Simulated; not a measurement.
# Angle-resolved view of the (211) face of bcc W (8-atom slab), part 3 of 4

Aim: the bands that angle-resolved photoemission would see on the (211) face of bcc W (8-atom slab), and the vacuum level.

DFT, r2SCAN, plane-wave PAW, default files, scalar-relativistic (the session's first sound run).

So far, work function, upper face (eV): step 3 (relaxation) 4.30.

## (4) Bands by layer (continued)

Regions along c: top from 12.6 to 19.4 Å, middle from 9.4 to 12.6 Å.

States with weight above 0.08 nearest the zero at (½,0) of the zone, within the window kept, -8.0 to 1.9 eV (levels that the program groups as degenerate share a row):

| E (eV) | weight, total | weight, top | weight, middle |
| --- | --- | --- | --- |
| -2.76 | 1.00 | 0.49 | 0.01 |
| -2.54 | 1.00 | 0.36 | 0.27 |
| -1.79 | 1.00 | 0.40 | 0.20 |
| -1.47 | 1.00 | 0.40 | 0.19 |
| -0.83 | 1.00 | 0.30 | 0.39 |
| 0.16 | 1.00 | 0.47 | 0.07 |
| 0.57 | 1.00 | 0.42 | 0.16 |
| 1.44 | 1.00 | 0.40 | 0.19 |
| 1.73 | 1.00 | 0.32 | 0.36 |
| 1.84 | 1.00 | 0.33 | 0.34 |

States with weight above 0.08 nearest the zero at Γ of the zone, within the window kept, -8.0 to 1.9 eV (levels that the program groups as degenerate share a row):

| E (eV) | weight, total | weight, top | weight, middle |
| --- | --- | --- | --- |
| -1.35 | 1.00 | 0.36 | 0.28 |
| -1.35 | 1.00 | 0.30 | 0.41 |
| -1.12 | 1.00 | 0.37 | 0.26 |
| -1.07 | 1.00 | 0.44 | 0.11 |
| -0.66 | 1.00 | 0.48 | 0.04 |
| -0.66 | 1.00 | 0.34 | 0.32 |
| 0.22 | 1.00 | 0.36 | 0.28 |
| 1.21 | 1.00 | 0.43 | 0.14 |
| 1.35 | 1.00 | 0.42 | 0.15 |
| 1.36 | 1.00 | 0.32 | 0.35 |

States with weight above 0.08 nearest the zero at (0,½) of the zone, within the window kept, -8.0 to 1.9 eV (levels that the program groups as degenerate share a row):

| E (eV) | weight, total | weight, top | weight, middle |
| --- | --- | --- | --- |
| -3.32 | 2.00 | 0.63 | 0.73 |
| -2.43 | 2.00 | 0.77 | 0.46 |
| -1.83 | 2.00 | 0.69 | 0.62 |
| -1.26 | 2.00 | 0.53 | 0.94 |
| -1.08 | 2.00 | 0.82 | 0.36 |
| 0.34 | 2.00 | 0.88 | 0.24 |
| 1.01 | 2.00 | 0.69 | 0.62 |
| 1.41 | 2.00 | 0.83 | 0.35 |
| 1.79 | 2.00 | 0.81 | 0.37 |
| 1.88 | 2.00 | 0.48 | 1.04 |

States with weight above 0.08 nearest the zero at (½,½) of the zone, within the window kept, -8.0 to 1.9 eV (levels that the program groups as degenerate share a row):

| E (eV) | weight, total | weight, top | weight, middle |
| --- | --- | --- | --- |
| -3.18 | 2.00 | 0.86 | 0.28 |
| -2.69 | 2.00 | 0.60 | 0.79 |
| -2.62 | 2.00 | 0.54 | 0.92 |
| -2.30 | 2.00 | 0.80 | 0.41 |
| -1.65 | 2.00 | 0.88 | 0.24 |
| -1.44 | 2.00 | 0.70 | 0.59 |
| -0.20 | 2.00 | 0.77 | 0.45 |
| 1.45 | 2.00 | 0.80 | 0.39 |
| 1.60 | 2.00 | 0.51 | 0.97 |
| 1.82 | 2.00 | 0.66 | 0.68 |

The largest force component on a free atom is 0.011 eV/Å, so the atoms are at rest for these settings too. At the Fermi level the DOS is 4.66 states/eV a cell, and on the broadened curves W 5d holds 81 % of the total there.

## (5) With spin–orbit coupling

This step: DFT, r2SCAN, plane-wave PAW, default files, with spin-orbit coupling.

Spin–orbit coupling splits and shifts levels of heavy atoms, so the bands are solved again with spinors.

Contents of input.yaml:

```yaml
crystal:
  lattice:
    - [5.2480446539, 0.0, 0.0]
    - [-6.6793295595, 2.3372784635, 0.0]
    - [0.0, 0.0, 22.0438549764]
  atoms:
    - { symbol: W, position: [0.7806659009, 0.7806659009, 0.6972650927] }
    - { symbol: W, position: [0.4257255658, 0.9257255658, 0.6472197509] }
    - { symbol: W, position: [0.0746276126, 0.0746276126, 0.5881390835] }
    - { symbol: W, position: [0.7499999998, 0.2499999998, 0.529304749] }
    - { symbol: W, position: [0.4166666668, 0.4166666668, 0.470695251] }
    - { symbol: W, position: [0.0920390541, 0.5920390541, 0.4118609165] }
    - { symbol: W, position: [0.7409411009, 0.7409411009, 0.3527802491] }
    - { symbol: W, position: [0.3860007658, 0.8860007658, 0.3027349073] }
kpoints:
  mp_grid: { grid: [22, 22, 1] }
  band_path:
    path:
      - [[0.5, 0.0, 0.0], [0.0, 0.0, 0.0], [0.0, 0.5, 0.0]]
      - [[0.5, 0.5, 0.0], [0.0, 0.0, 0.0], [0.5, -0.5, 0.0]]
    npoints: 15
scf:
  occupations: { method: fermi_dirac, width: 0.05 }
  n_extra_bands: 20
hamiltonian:
  xc: r2scan
  pseudopotentials: { kind: paw_fr }
output:
  forces: true
  write_potential: true
  volumetric_format: []
  fatbands: true
magnetization:
  noncollinear: true
  spin_orbit: true
```

On the command line:

```console
> dft run input.yaml --threads 4 --pin off --max-ram 8192MiB --backend cpu --events-out ev --progress --plain --runs-dir out
```

Numbers of over 12 decimals in the logs are rounded to 6 here.

The program printed:

```text
basis.fft_grid_basis auto: the FFT boxes are laid along the combinations [[1, 1, 0], [-2, -1, 0], [0, 0, 1]] of the cell's own vectors, 2.741, 4.476 and 22.044 Å long. The dense box has 20×36×162 points. Along the cell's own vectors, as sized, it would have 40×54×162, 3.00 times as many. basis.fft_grid_basis: typed keeps the cell's own vectors: state it where this run's energies or levels are differenced outside the  [...]
scf.n_extra_bands = 20 over 112 filled bands (N_el = 112.0): the run solves 132 bands
Engine: dft, aarch64-unknown-linux-gnu
Pseudopotentials: kind: paw_fr
Pseudopotential: W, paw_fr, valence charge 14, recommended cutoff 500 eV (meta_gga), W.paw#standard-fr
Functional definition: r2SCAN
  parameter k0 = 0.174
  parameter k1 = 0.065
  parameter a1 = 4.9479
  exchange = r2scan_x(k0 = k0, k1 = k1, a1 = a1)
  correlation = r2scan_c
non-collinear run that drives no moment, with spin-orbit: no starting moment large enough to seed its density (crystal.atoms[].spin), no starting occupations that ask for one, no magnetisation constraint and no magnetic field, so the semilocal B_xc is pinned to zero
Crystal: 8 atoms, lattice volume = 270.393 Å³
Basis set: ecut = 500 eV, 6773 PW (Γ), FFT grids on a1+a2, −2a1−a2, a3, exchange–correlation on 80×144×648 points (64 copies of the dense FFT grid, shifted against one another)
Bands: 132, of which v1, the nominal top of the filled ones, is band 112 counted from 1 (111 counted from 0)
Symmetry: 4 space group operations + 4 with time reversal
Magnetic group: BNS 11.51 (UNI 58), of the structure as read, at distance tolerance 6.5e-5 Å
k-points: 144 of 484
Projection manifold: j_resolved (fully-relativistic pseudo-atomic orbitals)
Non-local potential: W, projectors of the file, l = 0: 3, l = 1: 4, l = 2: 4, l = 3: 2
PAW form: soft (Blöchl's): semilocal exchange-correlation on the pseudo side does not see the compensation charge
PAW frozen core: W, regenerated for the run's functional (the file was generated under x = pbe(κ = 0.804, μ = 0.219515), c = pbe(β = 0.066725))
PAW one-centre angular grid: W, 590 points (default); XC on 160 Gauss nodes
Initial density: superposition of atomic densities (neutral atoms: chi_scale 0, normalization atom)
Initial wavefunctions: pseudopotential atomic-orbital guess
Functional: x = r2scan, c = r2scan; τ floored in thin density (d = 2e-4 eV/Å³)
SCF iter   1: F=—  HF=-82981.407222 eV  |F-HF|=—  |Δ(HF+E_count)|=         —  Δρ=4.58e-2  dr2=2.94e1  dr2_τ=8.49e-2  dr2_m=0.00e0 (ungated)  ethr=3.10e-3  |M|=0.00e0 ∫|m|=0.00e0 μB  |m|>n=0.0e0 m-floor=0.0e0 τ_xc=0.0e0  β_m=0.30  ⟨swp⟩=9.5  Hψ=54925  notcnv=0  defer=52
[...]
NSCF: frozen V_eff on 62 k-points
WARN: The output density's exchange-correlation potential varies sharply where the density is thin. Do not read a vacuum level from v_tot or v_xc, or from such a field of the output density. On a cell that repeats whose density bears no net charge and no dipole along the vacuum's axis use v_es (v_loc + v_h of the components); under efield.dipole_correction with no amplitude use v_es + v_field, which holds any externa [...]
SCF converged after 16 iterations
Magnetization: |M| = 0.0000 μB,  M = (+0.0000, +0.0000, +0.0000) μB
Absolute magnetization: 0.0000 μB (∫|m|)
  site 0: m = (+0.0000, +0.0000, +0.0000) μB, |m| = 0.0000 μB  (R = 1.05 Å)
  site 1: m = (+0.0000, +0.0000, +0.0000) μB, |m| = 0.0000 μB  (R = 1.10 Å)
  site 2: m = (+0.0000, +0.0000, +0.0000) μB, |m| = 0.0000 μB  (R = 1.05 Å)
  site 3: m = (+0.0000, +0.0000, +0.0000) μB, |m| = 0.0000 μB  (R = 1.13 Å)
  site 4: m = (+0.0000, +0.0000, +0.0000) μB, |m| = 0.0000 μB  (R = 1.13 Å)
  site 5: m = (+0.0000, +0.0000, +0.0000) μB, |m| = 0.0000 μB  (R = 1.05 Å)
  site 6: m = (+0.0000, +0.0000, +0.0000) μB, |m| = 0.0000 μB  (R = 1.10 Å)
  site 7: m = (+0.0000, +0.0000, +0.0000) μB, |m| = 0.0000 μB  (R = 1.05 Å)
Free energy (F): -82979.151567 eV
Harris-Foulkes:  -82979.151567 eV  (|F-HF|=2.80e-8)
Internal energy: -82979.115311 eV  (E = F + TS)
E sigma→0 (E₀):  -82979.133439 eV
Entropy (-TS):   -0.036256 eV (-4.532 meV/atom)
Fermi energy:    8.269449 eV
--- Per-component energies (eV) ---
  E_band       = -2359.136791
  E_kinetic    = 3597.445960
  E_local      = -104123.226197  (includes V_loc(G=0)·N_el)
  E_nonlocal   = -22.077509
  E_hartree    = 50603.583192
  E_xc         = -1984.061917
  E_vxc        = -2070.377343  (∫ρ·V_xc dr)
  E_paw        = -68520.750551  (= ΣΔE_a)
  E_vpaw       = -1055.647877  (= ΣTr[D̂ρ^β])
  E_aug_tail   = -0.000410  (compensation charges beyond the density's cutoff)
  E_vtau       = 107.536886  (kinetic-family band-sum trace: ∫τ·v_τ [+ j·A + Jᵃ·Aᵃ] dr)
  E_ewald      = 37474.852038
  E_core_change = -4.879918  (= ΣΔE_core)
  E_smearing   = -0.036256  (= −TS)
  E_closure    = 0.000000  (closes the sum)
  Σ components = -82979.151567   (vs F -82979.151567, Δ=0.00e0)
--- Forces (eV/Å), atoms counted from 1 ---
  atom   1  W     -0.02789862     0.04555825     0.07876906
  atom   2  W      0.04205511    -0.06867570    -0.00789368
  atom   3  W     -0.01651668     0.02697163    -0.04437862
  atom   4  W      0.05901516    -0.09637136     0.47322338
  atom   5  W     -0.05901516     0.09637136    -0.47322338
  atom   6  W      0.01651668    -0.02697163     0.04437862
  atom   7  W     -0.04205511     0.06867570     0.00789368
  atom   8  W      0.02789862    -0.04555825    -0.07876906
  max |Σ_I F_I| component: 6.94e-17 eV/Å
--- Band table (eV; the first three rows and the last of 144) ---
  k-point 0: bands = [... 108 lower, 7.2254, 7.2254, 7.6466, 7.6466, 7.6642, 7.6642, 8.4996, 8.4996, ... 16 higher]
  k-point 1: bands = [... 108 lower, 7.2873, 7.2873, 7.5820, 7.5820, 7.7056, 7.7056, 8.4972, 8.4972, ... 16 higher]
  k-point 2: bands = [... 108 lower, 7.2961, 7.2961, 7.6085, 7.6085, 7.7662, 7.7662, 8.4526, 8.4526, ... 16 higher]
  k-point 143: bands = [... 108 lower, 8.0319, 8.0319, 8.0319, 8.0319, 9.7003, 9.7003, 9.7003, 9.7003, ... 16 higher]
```

The job ended after 50 min (4 threads of Arm Neoverse N1, shared host; peak memory 7 GiB).

The run was cut off at the time limit after its SCF cycle had converged; no result of it is taken.

## (6) With LDA

This step: DFT, LDA, plane-wave PAW, default files, scalar-relativistic.

The run is repeated with LDA on the same cell, to see how much the levels hang on the functional.

input.yaml, as its differences from that of step 5:

```diff
@@ -16,13 +16,8 @@
   mp_grid: { grid: [22, 22, 1] }
-  band_path:
-    path:
-      - [[0.5, 0.0, 0.0], [0.0, 0.0, 0.0], [0.0, 0.5, 0.0]]
-      - [[0.5, 0.5, 0.0], [0.0, 0.0, 0.0], [0.5, -0.5, 0.0]]
-    npoints: 15
 scf:
   occupations: { method: fermi_dirac, width: 0.05 }
-  n_extra_bands: 20
+  n_extra_bands: 10
 hamiltonian:
-  xc: r2scan
-  pseudopotentials: { kind: paw_fr }
+  xc: lda
+  pseudopotentials: { kind: paw }
 output:
@@ -31,5 +26,18 @@
   volumetric_format: []
-  fatbands: true
-magnetization:
-  noncollinear: true
-  spin_orbit: true
+  eigenstates:
+    kpoints:
+      - [0.5, 0.0, 0.0]
+      - [0.45833333, 0.0, 0.0]
+      - [0.41666667, 0.0, 0.0]
+      - [0.375, 0.0, 0.0]
+      - [0.33333333, 0.0, 0.0]
+      - [0.29166667, 0.0, 0.0]
+      # [... 40 more points ...]
+      - [0.25, -0.25, 0.0]
+      - [0.375, -0.375, 0.0]
+    e_range: [-8.0, 4.0]
+    unfold:
+      supercell_matrix: [[1, 0, 0], [0, 1, 0], [0, 0, 1]]
+      layers:
+        axis: 3
+        edges: [0.121278, 0.426569, 0.426669, 0.57333, 0.57343, 0.878721]
```

The program printed:

```text
[...]
Crystal: 8 atoms, lattice volume = 270.393 Å³
Basis set: ecut = 420 eV, 5319 PW (Γ), FFT grids on a1+a2, −2a1−a2, a3
Bands: 66, of which v1, the nominal top of the filled ones, is band 56 counted from 1 (55 counted from 0)
Symmetry: 4 space group operations
[...]
k-points: 144 of 484
[...]
SCF iter   1: F=—  HF=-81032.867622 eV  |F-HF|=—  |Δ(HF+E_count)|=         —  Δρ=7.52e-3  dr2=1.67e0  ethr=1.77e-3  ⟨swp⟩=9.7  Hψ=46427  notcnv=0  defer=6
[...]
SCF iter   8: F=-81032.804010 eV  HF=-81032.804010 eV  |F-HF|=2.94e-9  |Δ(HF+E_count)|=   3.81e-8  Δρ=1.82e-6  dr2=1.60e-8  ethr=8.93e-11  ⟨swp⟩=20.0  Hψ=85126  notcnv=0
SCF 1 converged in 8 iterations: F = -81032.804010 eV  dr2 = 1.60e-8
[...]
SCF converged after 8 iterations
Free energy (F): -81032.804010 eV
[...]
Internal energy: -81032.760640 eV  (E = F + TS)
E sigma→0 (E₀):  -81032.782325 eV
Entropy (-TS):   -0.043371 eV (-5.421 meV/atom)
Fermi energy:    8.060830 eV
[...]
--- Forces (eV/Å), atoms counted from 1 ---
  atom   1  W      0.02182436    -0.03563903    -0.64632827
  atom   2  W     -0.04502811     0.07353060    -0.15427450
  atom   3  W      0.02214974    -0.03617038     0.02860268
  atom   4  W      0.06227254    -0.10169063     0.49783940
  atom   5  W     -0.06227254     0.10169063    -0.49783940
  atom   6  W     -0.02214974     0.03617038    -0.02860268
  atom   7  W      0.04502811    -0.07353060     0.15427450
  atom   8  W     -0.02182436     0.03563903     0.64632827
  max |Σ_I F_I| component: 6.94e-18 eV/Å
--- Band table (eV; the first three rows and the last of 144) ---
  k-point 0: bands = [... 52 lower, 6.8251, 6.9910, 7.0711, 7.4378, 7.4642, 8.2311, 9.0948, 9.2099, ... 6 higher]
  k-point 1: bands = [... 52 lower, 6.7949, 6.9666, 7.1338, 7.3632, 7.4936, 8.2349, 8.7550, 9.1854, ... 6 higher]
  k-point 2: bands = [... 52 lower, 6.8245, 6.9774, 7.1241, 7.3982, 7.5512, 8.1956, 8.3919, 8.8234, ... 6 higher]
  k-point 143: bands = [... 52 lower, 6.7280, 6.7280, 7.9805, 7.9805, 9.4143, 9.4143, 9.4642, 9.4642, ... 6 higher]
```

Run time: 99 s. Hardware: 4 threads; peak memory 1.8 GiB; 6.5 min of CPU time.

This step gave:

```
free energy               : -81032.8040 eV
energy at zero smearing   : -81032.7823 eV
smearing term TS          : 0.04337 eV
Fermi energy              : 8.061 eV
work function, upper face : 4.577 eV
work function, lower face : 4.577 eV
```

A(k,E), total over k along the path and E. Zero: Fermi level.

Ten even steps from '0' (0.13 eV⁻¹) to '9' (6.89 eV⁻¹), each cell a mean:
```
566654666446689546666655446689
455555655554678656656645455669
234356544565554665334543664353
333445424554431554236544453231
234335323544323454332344443243
113654544434212433312236444432
223675576554442355322346656642
335566888775566676234444768876
346778777976555797444577887775
445678787875457787754456897867
767787656667548766875657666557
678886666678776667877788766676
854644334665784355665577543344
434443223455541245443454432211
556434333356540334454555444320
666553333345542333557744533442
453344222223323332468423232233
432222222112334410233332122234
111111222011126201210111112236
000011010110013211100000100113
000001000110002101000000010002
000000101100000111000000001010
```
Columns: k along the path (Å⁻¹) from 0 to 6.97 (not evenly spaced); rows upwards: E (eV) from -7.7 to 1.92.

Peaks of A(k,E) at the labelled points: for each region the eleven nearest the zero at most, each over 6 % of that point's highest, and the highest may be left out; weight and spread sum the levels within three half widths or 0.3 eV, so near peaks share levels. Peaks of the spectral function, the first 40 of 146 rows:

| point | weight on | E (eV) | A (1/eV) | weight near the peak | rms spread of levels (eV) |
| --- | --- | --- | --- | --- | --- |
| (½,0) | total | -4.88 | 4.936 | 5 | 0.258 |
| (½,0) | total | -4.42 | 4.449 | 6 | 0.373 |
| (½,0) | total | -3.42 | 7.805 | 6 | 0.201 |
| (½,0) | total | -2.64 | 5.717 | 4 | 0.138 |
| (½,0) | total | -1.6 | 2.76 | 2 | 0.139 |
| (½,0) | total | -0.7 | 2.135 | 1 | 0 |
| (½,0) | total | 0.22 | 2.279 | 2 | 0.217 |
| (½,0) | total | 0.64 | 2.385 | 2 | 0.217 |
| (½,0) | total | 1.6 | 4.605 | 4 | 0.301 |
| (½,0) | top | -4.44 | 1.276 | 2.073 | 0.386 |
| (½,0) | top | -3.42 | 2.277 | 1.79 | 0.214 |
| (½,0) | top | -2.64 | 2.51 | 1.765 | 0.128 |
| (½,0) | top | -1.6 | 1.089 | 0.808 | 0.139 |
| (½,0) | top | -1.4 | 1.081 | 0.808 | 0.139 |
| (½,0) | top | -0.7 | 0.705 | 0.308 | 0 |
| (½,0) | top | 0.22 | 0.995 | 0.881 | 0.217 |
| (½,0) | top | 0.64 | 0.979 | 0.881 | 0.217 |
| (½,0) | top | 1.58 | 1.613 | 1.273 | 0.257 |
| (½,0) | middle | -5.62 | 1.887 | 1.486 | 0.176 |
| (½,0) | middle | -4.4 | 1.902 | 1.65 | 0.282 |
| (½,0) | middle | -3.4 | 3.247 | 2.418 | 0.175 |
| (½,0) | middle | -2.38 | 0.743 | 0.469 | 0.176 |
| (½,0) | middle | -1.62 | 0.581 | 0.383 | 0.139 |
| (½,0) | middle | -0.7 | 0.724 | 0.383 | 0 |
| (½,0) | middle | 0.64 | 0.427 | 0.238 | 0.203 |
| (½,0) | middle | 1.6 | 1.388 | 1.452 | 0.321 |
| Γ | total | -6.38 | 1.989 | 2 | 0.262 |
| Γ | total | -5.88 | 2.129 | 2 | 0.262 |
| Γ | total | -5.02 | 3.273 | 3 | 0.27 |
| Γ | total | -4.42 | 3.093 | 3 | 0.288 |
| Γ | total | -3.02 | 5.315 | 5 | 0.344 |
| Γ | total | -2.1 | 7.003 | 6 | 0.208 |
| Γ | total | -1.26 | 6.222 | 6 | 0.27 |
| Γ | total | -0.64 | 4.588 | 5 | 0.252 |
| Γ | total | 0.16 | 2.371 | 1 | 0 |
| Γ | total | 1.16 | 4.964 | 4 | 0.223 |
| Γ | total | 1.92 | 5.039 | 5 | 0.208 |
| Γ | top | -6.4 | 0.653 | 0.591 | 0.26 |
| Γ | top | -5.88 | 0.6 | 0.591 | 0.26 |
| Γ | top | -4.98 | 1.257 | 1.131 | 0.26 |

The planar mean, electrostatic potential oscillates, so the rows of the table below give means over windows of 1.32 Å about each position, cut where the curve ends. Its maxima inside the range that stand out by 2 % of the span (Å: eV): 8.4: -11.8, 9.7: -11.8, 11.0: -11.9, 12.3: -11.8, 13.7: -11.8. Its minima: 7.2: -14.7, 9.1: -13.0, 10.4: -13.0, 11.6: -13.0, 12.9: -13.0, 14.8: -14.7.

From the Fermi level. The planar mean, electrostatic potential by z; means over each step:

| z (Å) | planar mean, electrostatic potential (eV) |
| --- | --- |
| 0.66 | 4.58 |
| 1.98 | 4.58 |
| 3.30 | 4.56 |
| 4.62 | 4.13 |
| 5.94 | -3.51 |
| 7.26 | -13.9 |
| 8.58 | -12.4 |
| 9.90 | -12.4 |
| 11.22 | -12.4 |
| 12.54 | -12.4 |
| 13.86 | -12.7 |
| 15.18 | -12.8 |
| 16.50 | 0.550 |
| 17.82 | 4.40 |
| 19.14 | 4.57 |
| 20.46 | 4.58 |
| 21.78 | 4.58 |

Levels are drawn here with a half width of 0.2 eV, so heights of A(k,E) don't compare between steps with other widths.

The two runs compared:

| quantity | this run | base run | difference |
| --- | --- | --- | --- |
| work function, upper face (eV) | 4.5765 | 4.302 | 0.275 |
| work function, lower face (eV) | 4.5765 | 4.302 | 0.275 |

One result that differs is the work function, upper face, 4.58 eV against 4.30 eV.

(Part 3 of 4 ends here.)

[Logs are printed without paths, hosts, clocks, repeated set-up lines and the standing remarks that a program may print on its own settings, such as how far it seeks lower states.]

[Hosts, paths, dates, database ids (printed as entryN), source tags and the programs' standing remarks are cut or masked in the printed files.]

[Maps of the electrostatic potential energy from the program leave out the sawtooth potential of an applied field or a dipole correction, so their vacuum need not be flat; work functions include it.]
